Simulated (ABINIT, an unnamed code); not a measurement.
## A GW run on CaC2 (I4/mmm) in ABINIT, with inputs changed

A base run on CaC2 (I4/mmm), then changed inputs.

Main program and level: ABINIT 10.8.3; PBEsol and many-body steps on it, plane waves.

## Step 1: Starting point

It takes space group I4/mmm (No. 139, tetragonal). The conventional cell has a = 3.869 Å, b = 3.869 Å, c = 6.404 Å, α = 90.00°, β = 90.00°, γ = 90.00°. Ca has 10 C at 2.58 to 2.81 Å nearest. C has 1 C at 1.25 Å and 5 Ca at 2.58 to 2.81 Å nearest. Farther neighbours are not listed.

As a file:

```cif
data_structure
_symmetry_space_group_name_H-M 'I4/mmm'
_symmetry_Int_Tables_number 139
_cell_length_a 3.8686
_cell_length_b 3.8686
_cell_length_c 6.4042
_cell_angle_alpha 90.000
_cell_angle_beta 90.000
_cell_angle_gamma 90.000
_cell_volume 95.85
loop_
_atom_site_label
_atom_site_type_symbol
_atom_site_symmetry_multiplicity
_atom_site_Wyckoff_symbol
_atom_site_fract_x
_atom_site_fract_y
_atom_site_fract_z
_atom_site_occupancy
Ca1 Ca 2 a 0.00000 0.00000 0.00000 1
C1 C 4 e 0.50000 0.50000 0.09789 1
```

The cell and positions are those that the Materials Project relaxed with its own functionals (PBE, PBE+U or r2SCAN), kept fixed.

## Step 2: Screening, 4×4×4 mesh, 53 bands, screening to 114.3 eV

This step: ABINIT 10.8.3; RPA screening on PBEsol, plane waves, norm-conserving pseudopotentials.

The RPA dielectric matrix is built and inverted for each q.

Contents of run.abi:

```
acell 3*1.0 Angstrom
rprim 
  -1.934298599400 1.934298599400 3.202111242500
  1.934298599400 -1.934298599400 3.202111242500
  1.934298599400 1.934298599400 -3.202111242500
ntypat 2
znucl 20 6
natom 3
typat 1 2 2
xred 
  0.000000000000 0.000000000000 0.000000000000
  0.597892720000 0.597892720000 0.000000000000
  0.402107280000 0.402107280000 0.000000000000
pp_dirpath "pseudos"
pseudos "Ca.upf, C.upf"
ecut 37
ngkpt 4 4 4
nshiftk 1
shiftk 0 0 0
kptopt 1
chksymbreak 0
istwfk *1
occopt 1
irdwfk 1
optdriver 3
nband 53
ecuteps 4.2
inclvkb 2
awtr 1
symchi 1
indata_prefix "in"
outdata_prefix "out"
tmpdata_prefix "tmp"
```

Run with:

```sh
$ OMP_NUM_THREADS=1 mpirun -n 4 abinit run.abi > log
```

Log:

```text
.Version 10.8.3 of ABINIT. v10.8.2 released Aug 2026.

 Symmetries : space group I4/m m m (#139); Bravais tI (body-center tetrag.)
[... echo of the input left out ...]
== DATASET  1 ==================================================================
-   mpi_nproc: 4, omp_nthreads: 1 (-1 if OMP is not activated)

--- !DatasetInfo
iteration_state: {dtset: 1, }
dimensions: {natom: 3, nkpt: 13, mband: 53, nsppol: 1, nspinor: 1, nspden: 1, mpw: 3508, }
cutoff_energies: {ecut:  37.0, pawecutdg:  -1.0, }
electrons: {nelect:   1.80000000E+01, charge:   0.00000000E+00, occopt:   1.00000000E+00, tsmear:   1.00000000E-02, }

 SCREENING: Calculation of the susceptibility and dielectric matrices

 Based on a program developped by R.W. Godby, V. Olevano, G. Onida, and L. Reining.
 Incorporated in ABINIT by V. Olevano, G.-M. Rignanese, and M. Torrent.
.Using double precision arithmetic ; gwpc =  8

[... cell and pseudopotentials left out ...]
--------------------------------------------------------------------------------

 ==== K-mesh for the wavefunctions ====
 Number of points in the irreducible wedge :    13
[... list of points left out ...]
 Together with 16 symmetry operations and time-reversal symmetry
 yields    64 points in the full Brillouin Zone.

 ==== Q-mesh for the screening function ====
 Number of points in the irreducible wedge :    13
[... list of points left out ...]
 Together with 16 symmetry operations and time-reversal symmetry
 yields    64 points in the full Brillouin Zone.

 setmesh: FFT mesh size selected  =    45x   45x   45
          total number of points  =        91125

 vcoul_init : cutoff-mode = AUXILIARY_FUNCTION
 q-points for optical limit:   1
     1)      0.000010    0.000020    0.000030

- screening: taking advantage of time-reversal symmetry
- Maximum band index for partially occupied states nbvw = 9
- Remaining bands to be divided among processors   nbcw = 44
- Number of bands treated by each node ~11

 Number of electrons calculated from density =   18.0000; Expected =   18.0000
 average of density, n =  0.055659
 r_s =    1.6248
 omega_plasma =   22.7574 [eV]

 calculating chi0 at frequencies [eV] :
  1    0.000000E+00    0.000000E+00
  2    0.000000E+00    2.275736E+01

--------------------------------------------------------------------------------
  q-point number  1        q = ( 0.000000, 0.000000, 0.000000) [r.l.u.]
--------------------------------------------------------------------------------
[... chi0 elements left out ...]
 For q-point:  0.000010 0.000020 0.000030
  dielectric constant =   3.5713
  dielectric constant without local fields =   4.1623

  Average fulfillment of the sum rule on Im[epsilon] for q-point    1 :     56.79  [%]
[... wings left out ...]
  q-point number  2        q = ( 0.250000, 0.000000, 0.000000) [r.l.u.]
--------------------------------------------------------------------------------
[... chi0 elements left out ...]
  Average fulfillment of the sum rule on Im[epsilon] for q-point    2 :     71.24  [%]

 [... 11 further q-points ...]
```

Run time: 56 s. Hardware: 4 MPI ranks of Arm Neoverse V2, shared host; peak memory 1.9 GiB.

Numbers from this step:

```yaml
eps_infinity_with_local_fields_on_this_mesh_along_the_program_s_q_direction: 3.571
the_same_without_local_fields: 4.162
plasma_frequency: 22.76 eV
plane_waves_in_the_screening_matrix: 129
```

Local fields lower ε∞ by 14 %. On a Γ-centred mesh this coarse the value itself is usually too large, while a short band sum pulls it down.

## Step 3: Base

The self-energy is evaluated for the states that the input lists, and the levels follow from it, in one-shot runs by the linearised quasiparticle equation.

This step: G0W0 on PBEsol, plane waves, norm-conserving pseudopotentials.

run.abi, as its differences from that of step 2:

```diff
@@ -24,8 +24,19 @@
 irdwfk 1
-optdriver 3
+optdriver 4
 nband 53
+gwcalctyp 0
+ecutsigx 37
+symsigma 1
+nkptgw 3
+kptgw 
+  0.5000000000 0.5000000000 0.5000000000
+  0.5000000000 0.5000000000 0.0000000000
+  0.0000000000 0.0000000000 0.0000000000
+bdgw 
+  7 11
+  8 11
+  8 11
 ecuteps 4.2
-inclvkb 2
-awtr 1
-symchi 1
+irdscr 1
+ppmodel 1
 indata_prefix "in"
```

Log:

```text
.Version 10.8.3 of ABINIT. v10.8.2 released Aug 2026.

 Symmetries : space group I4/m m m (#139); Bravais tI (body-center tetrag.)
[... echo of the input left out ...]
== DATASET  1 ==================================================================
-   mpi_nproc: 4, omp_nthreads: 1 (-1 if OMP is not activated)

--- !DatasetInfo
iteration_state: {dtset: 1, }
dimensions: {natom: 3, nkpt: 13, mband: 53, nsppol: 1, nspinor: 1, nspden: 1, mpw: 3508, }
cutoff_energies: {ecut:  37.0, pawecutdg:  -1.0, }
electrons: {nelect:   1.80000000E+01, charge:   0.00000000E+00, occopt:   1.00000000E+00, tsmear:   1.00000000E-02, }

 SIGMA: Calculation of the GW corrections

 Based on a program developped by R.W. Godby, V. Olevano, G. Onida, and L. Reining.
 Incorporated in ABINIT by V. Olevano, G.-M. Rignanese, and M. Torrent.
.Using double precision arithmetic ; gwpc =  8

[... cell and pseudopotentials left out ...]
--------------------------------------------------------------------------------

 ==== K-mesh for the wavefunctions ====
 Number of points in the irreducible wedge :    13
[... list of points left out ...]
 Together with 16 symmetry operations and time-reversal symmetry
 yields    64 points in the full Brillouin Zone.

 ==== Q-mesh for screening function ====
 Number of points in the irreducible wedge :    13
[... list of points left out ...]
 Together with 16 symmetry operations and time-reversal symmetry
 yields    64 points in the full Brillouin Zone.

 vcoul_init : cutoff-mode = AUXILIARY_FUNCTION
 q-points for optical limit:   1
     1)      0.000010    0.000020    0.000030
 setmesh: FFT mesh size selected  =    72x   72x   72
          total number of points  =       373248

 Number of electrons calculated from density =   18.0000; Expected =   18.0000
 average of density, n =  0.055659
 r_s =    1.6248
 omega_plasma =   22.7574 [eV]

 === KS Band Gaps ===
  >>>> For spin  1
   Minimum direct gap =   2.2640 [eV], located at k-point      :   0.5000  0.5000  0.0000
   Fundamental gap    =   1.2054 [eV], Top of valence bands at :   0.5000  0.5000  0.5000
                                       Bottom of conduction at :   0.5000  0.5000  0.0000
 SIGMA fundamental parameters:
 PLASMON POLE MODEL  1
 number of plane-waves for SigmaX                 3441
 number of plane-waves for SigmaC and W            129
 number of plane-waves for wavefunctions          3441
 number of bands                                    53
 number of independent spin polarizations            1
 number of spinorial components                      1
 number of k-points in IBZ                          13
 number of q-points in IBZ                          13
 number of symmetry operations                      16
 number of k-points in BZ                           64
 number of q-points in BZ                           64
 number of frequencies for dSigma/dE                 9
 frequency step for dSigma/dE [eV]                0.25
 number of omega for Sigma on real axis              0
 max omega for Sigma on real axis  [eV]           0.00
 zcut for avoiding poles [eV]                     0.10

 EPSILON^-1 parameters (SCR file):
 dimension of the eps^-1 matrix on file            129
 dimension of the eps^-1 matrix used               129
 number of plane-waves for wavefunctions          3441
 number of bands                                    53
 number of q-points in IBZ                          13
 number of frequencies                               2
 number of real frequencies                          1
 number of imag frequencies                          1

 matrix elements of self-energy operator (all in [eV])

 Perturbative Calculation

--- !SelfEnergy_ee
iteration_state: {dtset: 1, }
kpoint     : [   0.500,    0.500,    0.500, ]
spin       : 1
KS_gap     :    3.172
QP_gap     :    5.210
Delta_QP_KS:    2.038
data: !SigmaeeData |
     Band     E0 <VxcDFT>   SigX SigC(E0)      Z dSigC/dE  Sig(E)    E-E0       E
        7   1.522 -13.535 -16.713   2.241   0.783  -0.277 -14.269  -0.734   0.788
        8   1.522 -13.535 -16.713   2.241   0.783  -0.277 -14.269  -0.734   0.788
        9   3.148 -14.879 -18.776   3.269   0.778  -0.285 -15.368  -0.489   2.659
       10   6.320 -10.688  -5.178  -3.657   0.836  -0.197  -9.139   1.549   7.869
       11   8.997 -10.332  -5.202  -3.813   0.832  -0.202  -9.236   1.096  10.093

--- !SelfEnergy_ee
iteration_state: {dtset: 1, }
kpoint     : [   0.500,    0.500,    0.000, ]
spin       : 1
KS_gap     :    2.264
QP_gap     :    4.220
Delta_QP_KS:    1.956
data: !SigmaeeData |
     Band     E0 <VxcDFT>   SigX SigC(E0)      Z dSigC/dE  Sig(E)    E-E0       E
        8   1.539 -13.469 -16.581   2.139   0.785  -0.273 -14.233  -0.764   0.774
[...]
--- !SelfEnergy_ee
iteration_state: {dtset: 1, }
kpoint     : [   0.000,    0.000,    0.000, ]
spin       : 1
KS_gap     :    4.165
QP_gap     :    6.502
Delta_QP_KS:    2.337
data: !SigmaeeData |
     Band     E0 <VxcDFT>   SigX SigC(E0)      Z dSigC/dE  Sig(E)    E-E0       E
[...]
9   2.152 -13.954 -16.779   2.008   0.786  -0.273 -14.596  -0.642   1.510
       10   6.317 -12.062  -6.650  -3.333   0.815  -0.227 -10.368   1.695   8.012
       11   6.317 -12.062  -6.650  -3.333   0.815  -0.227 -10.368   1.695   8.012

== END DATASET(S) ==============================================================
================================================================================

 -outvars: echo values of variables after computation  --------
           etotal      0.0000000000E+00
            nband          53
             nkpt          13
          spgroup         139
 [... the other variables as echoed above ...]

 Calculation completed.
```

Elapsed: 13 s, on 4 MPI ranks; peak memory 1.8 GiB; 50 s of CPU time.

Numbers from this step:

```
G0W0 gap on the points computed              : 2.977 eV
starting gap on the mesh                     : 1.205 eV
k of the valence top                         : 0.5, 0.5, 0.5
k of the conduction bottom                   : 0.5, 0.5, 0
Z at the valence top                         : 0.778
Z at the conduction bottom                   : 0.823
least direct G0W0 gap on the computed points : 4.220 eV
```

The gap on the mesh goes from 1.21 eV to 2.98 eV, a correction of +1.77 eV.

[end of part 1 of 2]

[Paths, hosts, dates, memory and timing lines, banners, echoed tables and standing remarks are left out of the program output.]

[Logs are printed without paths, hosts, clocks, repeated set-up lines and the standing remarks that a program may print on its own settings, such as how far it seeks lower states.]

[Runs of the session that timed out or met a known fault of the program may be left out.]

[Hosts, paths, dates, database ids (printed as entryN), source tags and the programs' standing remarks are cut or masked in the printed files.]

[G0W0 gaps are taken among the corrected bands and points alone; a level outside them can change the order at an edge.]

[Where the unnamed code stands beside ABINIT at settings called matched, ABINIT's density can come from a denser mesh and the files from another edition; pairs whose starting gaps differed by over 0.03 eV were left out, so agreement reads better than it is.]
